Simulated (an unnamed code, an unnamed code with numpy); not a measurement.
# Calculated records

```cif
data_tio2
_symmetry_space_group_name_H-M 'P3_121'
_symmetry_Int_Tables_number 152
_cell_length_a 5.7038
_cell_length_b 5.7038
_cell_length_c 6.2630
_cell_angle_alpha 90.000
_cell_angle_beta 90.000
_cell_angle_gamma 120.000
_cell_volume 176.46
loop_
_atom_site_label
_atom_site_type_symbol
_atom_site_symmetry_multiplicity
_atom_site_Wyckoff_symbol
_atom_site_fract_x
_atom_site_fract_y
_atom_site_fract_z
_atom_site_occupancy
Ti1 Ti 3 a 0.49528 0.00000 0.33333 1
O1 O 6 c 0.42529 0.22149 0.17342 1
_calc_subject 'TiO2: band edges, effective masses and transport'
_calc_method 'DFT PBEsol, scalar-relativistic, plane waves, PAW; PAW set soft_1'
_calc_program 'unnamed code and the unnamed code with numpy post-processing'
_calc_settings_of_one_run 'cutoff 600 eV, 6×6×4 k-mesh, fixed occupations, PAW set soft 1'
_calc_cost '6 runs, 3.2 min in all on 8 threads of Arm Neoverse V1, shared host (the runs of this entry)'
_calc_notes 'Semilocal functionals usually give gaps that are too small, and light masses that are too light along with them.'
_calc_gap '3.438 eV, indirect'
_calc_valence_band_maximum 'A'
_calc_conduction_band_minimum 'Γ'
_calc_electron_masses_m '1.05, 1.05, 1.44'
_calc_hole_masses_along_100_from_the_top_branch_down_m '1.73, 1.32, 2.17'
_calc_hole_masses_along_001_from_the_top_branch_down_m '2.72, 1.61, 0.835'
_calc_seebeck_coefficient_at_300_k_n_type_1e19_cm_minus3_x_y_z '-332, -332, -345 µV/K'
_calc_seebeck_coefficient_at_300_k_p_type_1e19_cm_minus3_x_y_z '562, 562, 581 µV/K'
```

[Launcher and loader lines and one remark on files are left out of these logs.]

[Logs are printed without paths, hosts, clocks, repeated set-up lines and the standing remarks that a program may print on its own settings, such as how far it seeks lower states.]

[Hosts, paths, dates, database ids (printed as entryN), source tags and the programs' standing remarks are cut or masked in the printed files.]
